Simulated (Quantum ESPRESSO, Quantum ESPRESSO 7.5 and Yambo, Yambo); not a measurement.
# How the form of the self-energy moves the gap of MgO (Periclase)

Aim: compare treatments of exchange, screening and correlation for the gap of MgO (Periclase).

Program: Quantum ESPRESSO 7.5 and Yambo 5.3.0. Level of theory: PBE and many-body steps on it, plane waves. Results are calculated unless marked as measured.

The database entry behind the starting cell differs from later determinations by our own check (about 0.1 % long), so it need not match the best structure at ambient conditions.

**1. The structure**

Symmetry: Fm-3m, No. 225, cubic system. Conventional cell: a = 4.217 Å, b = 4.217 Å, c = 4.217 Å, α = 90.00°, β = 90.00°, γ = 90.00°. Nearest to Mg lie 6 O at 2.11 Å. O has 6 Mg at 2.11 Å nearest. Farther neighbours and most contacts between anions are not listed.

Structure file:

```cif
data_structure
_symmetry_space_group_name_H-M 'Fm-3m'
_symmetry_Int_Tables_number 225
_cell_length_a 4.2170
_cell_length_b 4.2170
_cell_length_c 4.2170
_cell_angle_alpha 90.000
_cell_angle_beta 90.000
_cell_angle_gamma 90.000
_cell_volume 74.99
loop_
_atom_site_label
_atom_site_type_symbol
_atom_site_symmetry_multiplicity
_atom_site_Wyckoff_symbol
_atom_site_fract_x
_atom_site_fract_y
_atom_site_fract_z
_atom_site_occupancy
Mg1 Mg 4 a 0.00000 0.00000 0.00000 1
O1 O 4 b 0.50000 0.00000 0.00000 1
```

The cell and positions come from the Crystallography Open Database and are kept as given unless a step says otherwise.

**2. Empty states on the mesh, 8×8×8 mesh, 229 bands**

This step: Quantum ESPRESSO 7.5; DFT, PBE, plane waves, norm-conserving pseudopotentials.

The sums over transitions need many empty states on a uniform mesh; this step solves for them.

Contents of pw.in:

```
&control
  calculation = 'nscf'
  prefix = 'x'
  outdir = 'o'
  pseudo_dir = 'pseudo'
/
&system
  ibrav = 0
  nat = 2
  ntyp = 2
  ecutwfc = 76.0
  nbnd = 229
  force_symmorphic = .true.
/
&electrons
  conv_thr = 1e-9
  electron_maxstep = 80
  diago_full_acc = .true.
  diago_thr_init = 5e-6
/
ATOMIC_SPECIES
  Mg 24.305 Mg.upf
  O 15.999 O.upf
CELL_PARAMETERS angstrom
  -0.0000000000 2.1085000000 2.1085000000
  2.1085000000 0.0000000000 2.1085000000
  2.1085000000 2.1085000000 0.0000000000
ATOMIC_POSITIONS crystal
  Mg 0.0000000000 0.0000000000 0.0000000000
  O 0.5000000000 0.5000000000 0.5000000000
K_POINTS automatic
  8 8 8 0 0 0
```

On the command line:

```console
> OMP_NUM_THREADS=1 mpirun -n 4 pw.x -nk 4 -in pw.in > pw.out
```

The log of the run:

```text
Program PWSCF v.7.5 starts

     This program is part of the open-source Quantum ESPRESSO suite
     for quantum simulation of materials; please cite
         "P. Giannozzi et al., J. Phys.:Condens. Matter 21 395502 (2009);
         "P. Giannozzi et al., J. Phys.:Condens. Matter 29 465901 (2017);
         "P. Giannozzi et al., J. Chem. Phys. 152 154105 (2020);
     in publications or presentations arising from this work. More details at

     Atomic positions and unit cell read from directory:
     o/x.save/

     Message from routine setup:
[...]
135.0737 136.9987 137.9351 137.9351 139.8454 139.8454 142.1593 145.3374
     [... 17 further rows ...]
   290.2844 290.6831 290.6831 291.0760 293.1617 293.1858 293.1858 293.7412
   294.1008 294.1008 294.7488 294.7488 295.0457

          k = 0.2652 0.2652-0.2652 (  1423 PWs)   bands (ev):

     [... further k-points ...]

     highest occupied, lowest unoccupied level (ev):     8.0109   12.7439

     XML data file, pseudopotentials, collected wavefunctions

=------------------------------------------------------------------------------=
   JOB DONE.
=------------------------------------------------------------------------------=
```

It took 28 s on 4 MPI ranks of Arm Neoverse V1, shared host; peak memory 0.31 GiB; 1.9 min of CPU time.

This step gave:

```
gap                                                           : 4.733 eV
k of the valence top                                          : 0, 0, 0
k of the conduction bottom                                    : 0, 0, 0
least direct gap                                              : 4.733 eV
k points computed                                             : 29
lowest point of the top converged band, above the valence top : 285.5615 eV
```

On this mesh the gap is 4.733 eV.

The density comes from a self-consistent run that is not shown.

**3. Conversion and set-up**

This step: Yambo 5.3.0; conversion and set-up on PBE, plane waves, norm-conserving pseudopotentials.

The states are converted to the many-body program's format and the q mesh is built.

On the command line:

```console
> (cd o/x.save; p2y > p2y.log; mv SAVE ../..); yambo > setup.log
```

The log of the run:

```text
 Yambo, version 5.3.0

 [02] CORE Variables Setup
 =========================

  [02.01] Unit cells
  ==================

  Cell kind             :  FCC
  Atoms in the cell     :  Mg  O
  number of Mg atoms    :  1
  number of O  atoms    :  1

  List of atomic masses
  Mass of Mg    :  24.30500
  Mass of O     :  15.99900

  List of atomic coordinates    : [cc]
  Mg1       :  0.000000  0.000000  0.000000  order 1
  O1       :  3.984488  3.984488  3.984488  order 2

  Alat factors          :  3.984488  3.984488  3.984488 [a.u.]
  Direct lattice volume :  126.5166 [a.u.]
[...]
Q [ 1]         [rlu]:  0.000000  0.000000  0.000000
 Q [ 2]         [rlu]:  0.76839E-18  0.76839E-18  0.12500
 Q [ 3]         [rlu]:  0.15368E-17  0.15368E-17  0.25000
[...]
Q [ 8]         [rlu]:  0.33016E-16  0.12500      0.37500
 Q [ 9]         [rlu]:  0.18382E-16  0.12500      0.50000
 Q [10]         [rlu]: -0.30736E-17  0.12500     -0.37500
     [... 17 further rows ...]
 Q [28]         [rlu]:  0.125000 -0.500000 -0.375000
 Q [29]         [rlu]:  0.250000 -0.500000 -0.250000

  [03.01] X indexes
  =================

   [03.01.01] Sigma indexes
   ========================

 [06] Game Over & Game summary
```

**4. G0W0, Godby-Needs plasmon pole**

Now the one-shot GW correction: screening in the RPA, then the self-energy of the levels asked for.

This step: G0W0 on PBE, plane waves, norm-conserving pseudopotentials.

Contents of gw2.in:

```
HF_and_locXC
gw0
dyson
ppa
em1d
rim_cut
RandQpts= 1000000
RandGvec= 1 RL
EXXRLvcs= 76 Ry
VXCRLvcs= 304 Ry
Chimod= "HARTREE"
% BndsRnXp
 1 | 98 |
%
NGsBlkXp= 17 Ry
% LongDrXp
 1 | 1 | 1 |
%
% GbndRnge
 1 | 98 |
%
DysSolver= "n"
ExtendOut
PPAPntXp= 27.21138 eV
% QPkrange
 1 | 1 | 7 | 10 |
%
```

On the command line:

```console
> OMP_NUM_THREADS=1 mpirun -n 4 yambo -F gw2.in -J gw2 -C gw2 > gw2.log
```

The log of the run:

```text
 Yambo, version 5.3.0

 [02] CORE Variables Setup
 =========================

  [... cell, symmetries and grids as in the set-up ...]

  [02.05] Energies & Occupations
  ==============================

  [X] === General ===
  [X] Electronic Temperature                        :  0.000000  0.000000 [eV K]
  [X] Bosonic    Temperature                        :  0.000000  0.000000 [eV K]
  [X] Finite Temperature mode                       : no
  [X] El. density                                   :  0.85343E+24 [cm-3]
  [X] Fermi Level                                   :  8.010855 [eV]

  [X] === Gaps and Widths ===
  [X] Conduction Band Min                           :  4.733022 [eV]
  [X] Valence Band Max                              :  0.000000 [eV]
  [X] Filled Bands                                  :   8
  [X] Empty Bands                                   :    9  229
  [X] Direct Gap                                    :  4.733022 [eV]
  [X] Direct Gap localized at k                     :  1
  [X] Indirect Gap                                  :  4.733022 [eV]
  [X] Indirect Gap between kpts                     :  1  1
  [X] Last valence band width                       :  1.746695 [eV]
  [X] 1st conduction band width                     :  6.928393 [eV]

 [03] Transferred momenta grid and indexing
 ==========================================

 IBZ Q-points                                      :  29
 BZ  Q-points                                      :   512

 K/Q-points units:
 rlu = crystal or reduced units; cc = cartesian coordinates; iku = interal k-units

 Q [ 1]         [rlu]:  0.000000  0.000000  0.000000
 Q [ 2]         [rlu]:  0.76839E-18  0.76839E-18  0.12500
 Q [ 3]         [rlu]:  0.15368E-17  0.15368E-17  0.25000
 Q [ 4]         [rlu]:  0.18382E-16 -0.37129E-16  0.37500
 Q [ 5]         [rlu]: -0.30736E-17 -0.30736E-17 -0.50000
 Q [ 6]         [rlu]:  0.47341E-17  0.12500      0.12500
 Q [ 7]         [rlu]:  0.21585E-16  0.12500      0.25000
 Q [ 8]         [rlu]:  0.33016E-16  0.12500      0.37500
 Q [ 9]         [rlu]:  0.18382E-16  0.12500      0.50000
 Q [10]         [rlu]: -0.30736E-17  0.12500     -0.37500
     [... 17 further rows ...]
 Q [28]         [rlu]:  0.125000 -0.500000 -0.375000
 Q [29]         [rlu]:  0.250000 -0.500000 -0.250000

 [04] Coloumb potential Random Integration (RIM)
 ===============================================

  [04.01] RIM initialization
  ==========================

  * Diagonal components only detected *

  8 x (sBL volume)        :  0.030635 [a.u.]
  sBZ random points       :  1000000
  Points outside the sBZ  :   7968281
  RL volume               :  1.960614 [a.u.]
  Integrated volume       :  1.968419 [a.u.]

  [04.02] RIM integrals
  =====================

  Gamma point sphere radius             :  0.056757 [a.u.]
  Points outside the sphere             :   800476
  [Int_sBZ(q=0) 1/q^2]*(Vol_sBZ)^(-1/3) =:  7.776341
                                 should be <:  7.795600

  Summary of Coulomb integrals for non-metallic bands |Q|[au] RIM/Bare

  Q [1] 0.100000E-4 0.997530 * Q [2] 0.170706 1.068480
  Q [6] 0.197114 1.068537 * Q [12] 0.278761 1.030488
  Q [7] 0.326877 1.023143 * Q [3] 0.341411 1.020326
  Q [13] 0.394228 1.017560 * Q [11] 0.429600 1.014854
  Q [22] 0.440760 1.014341 * Q [8] 0.482829 1.012352
  Q [14] 0.512117 1.011710 * Q [4] 0.512117 1.011198
[...]
Q [27] 0.710705 1.008052 * Q [24] 0.737533 1.007704
  Q [26] 0.757031 1.007444 * Q [21] 0.788456 1.006999
  Q [28] 0.812722 1.006778 * Q [20] 0.836284 1.006949
  Q [29] 0.881520 1.006313

 [WARNING] [Xp] User bands 1-98 break level degeneracy

 [05] Dipoles
 ============

  [05.01] Setup: observables and procedures
  =========================================

 [06] Dynamic Dielectric Matrix (PPA)
 ====================================

 [WR./gw2//ndb.pp]---------------------------------------------------------------
  Brillouin Zone Q/K grids (IBZ/BZ)                :    29   512    29   512
  RL vectors                                       :  1893 [WF]
  Coulomb cutoff potential                         : none
  Electronic Temperature                           :  0.000000 [K]
  Bosonic    Temperature                           :  0.000000 [K]
  PPA    diel. fun.  energies                      : Perdew, Burke & Ernzerhof(X)+Perdew, Burke & Ernzerhof(C)
  wavefunctions                                    : Perdew, Burke & Ernzerhof(X)+Perdew, Burke & Ernzerhof(C)
  Global Gauge                                     : length
  X matrix size                                    :  181
  X band range                                     :    1   98
  X e/h energy range                               : -1.000000 -1.000000 [eV]
  X Time ordering                                  : R
  X Hxc Kernel                                     : HARTREE
  X Drude frequency                                :  0.000000  0.000000
  X poles                                          :  100.0000 [o/o]
  RL vectors in the sum                            :  1893
  [r,Vnl] included                                 : yes
  Field direction                                  :  0.577350E-5  0.577350E-5  0.577350E-5
  BZ energy Double Grid                            : no
  BZ energy DbGd points                            : 0
  BZ Q point size factor                           : -1.000000
  X Optical Averaged directions                    : none

 [07] Local Exchange-Correlation + Non-Local Fock
 ================================================

 [VXC] Plane waves :  11311
 [EXS] Plane waves :  1459

 QP @ state[ 1 ] K range:  1  1
 QP @ state[ 1 ] b range:   7  10

 [xc] Functional : Perdew, Burke & Ernzerhof(X)+Perdew, Burke & Ernzerhof(C)
 [xc] LIBXC used to calculate xc functional
  PP Number of Atomic Species                      :  2
  NLCC RL compoments                               :  11311
  PP Number of Atomic Species                      :  2
  NLCC RL compoments                               :  11311

 [xc] E_xc :  -11.58431 [Ha]
      E_xc :  -23.16862 [Ry]

  Local XC kind (lXC) : Perdew, Burke & Ernzerhof(X)+Perdew, Burke & Ernzerhof(C)
  Non-Local XC kind (nlXC) : Hartree-Fock

  Corrections @ K [1] :  [eV]
 <7|nlXC|7> = -25.55441 -0.90987E-17 <7|lXC|7> = -20.10731 -0.37763E-15
 <8|nlXC|8> = -25.55440 -0.10858E-16 <8|lXC|8> = -20.10731 -0.22422E-19
 <9|nlXC|9> = -8.973814  0.85333E-18 <9|lXC|9> = -13.45261 -0.37748E-15
 <10|nlXC|10> = -3.695781  0.61250E-18 <10|lXC|10> = -9.568466 -0.28151E-19

 [08] Dyson equation: Newton solver
 ==================================

  [08.01] G0W0 (W PPA)
  ====================

  [  GW  ] Bands range     :    1   98
  [GW/PPA] G damping       :  0.100000 [eV]

  QP @ state[ 1 ] K range:  1  1
  QP @ state[ 1 ] b range:   7  10

   Sc/G bands                                       :    1   98
   Sc/G damping                                     :  0.100000 ev
   Sc bands terminator                              : no
   Sx RL components                                 :  1459

   QP @ state[ 1 ] K range                          :  1  1
   QP @ state[ 1 ] b range                          :   7  10
   GF energies kind                                 : Perdew, Burke & Ernzerhof(X)+Perdew, Burke & Ernzerhof(C)
   GF WF`s kind                                     : Perdew, Burke & Ernzerhof(X)+Perdew, Burke & Ernzerhof(C)
   Xs energies kind                                 : Perdew, Burke & Ernzerhof(X)+Perdew, Burke & Ernzerhof(C)
   Xs WF`s kind                                     : Perdew, Burke & Ernzerhof(X)+Perdew, Burke & Ernzerhof(C)

 [11] Game Over & Game summary
```

This step gave:

| Property | Result |
| --- | --- |
| G0W0 gap on the points computed | 6.974 eV |
| starting gap on the mesh | 4.733 eV |
| k of the valence top | 0, 0, 0 |
| k of the conduction bottom | 0, 0, 0 |
| least direct G0W0 gap on the computed points | 6.974 eV |
| Z at the valence top | 0.8007 |
| Z at the conduction bottom | 0.8502 |

The gap on the mesh goes from 4.73 eV to 6.97 eV, a correction of +2.24 eV.

(Part 1 of 2 ends here.)

[Paths, hosts, dates, memory and timing lines, banners, echoed tables and standing remarks are left out of the program output.]

[Logs are printed without paths, hosts, clocks, repeated set-up lines and the standing remarks that a program may print on its own settings, such as how far it seeks lower states.]

[Runs of the session that timed out or met a known fault of the program may be left out.]

[Hosts, paths, dates, database ids (printed as entryN), source tags and the programs' standing remarks are cut or masked in the printed files.]
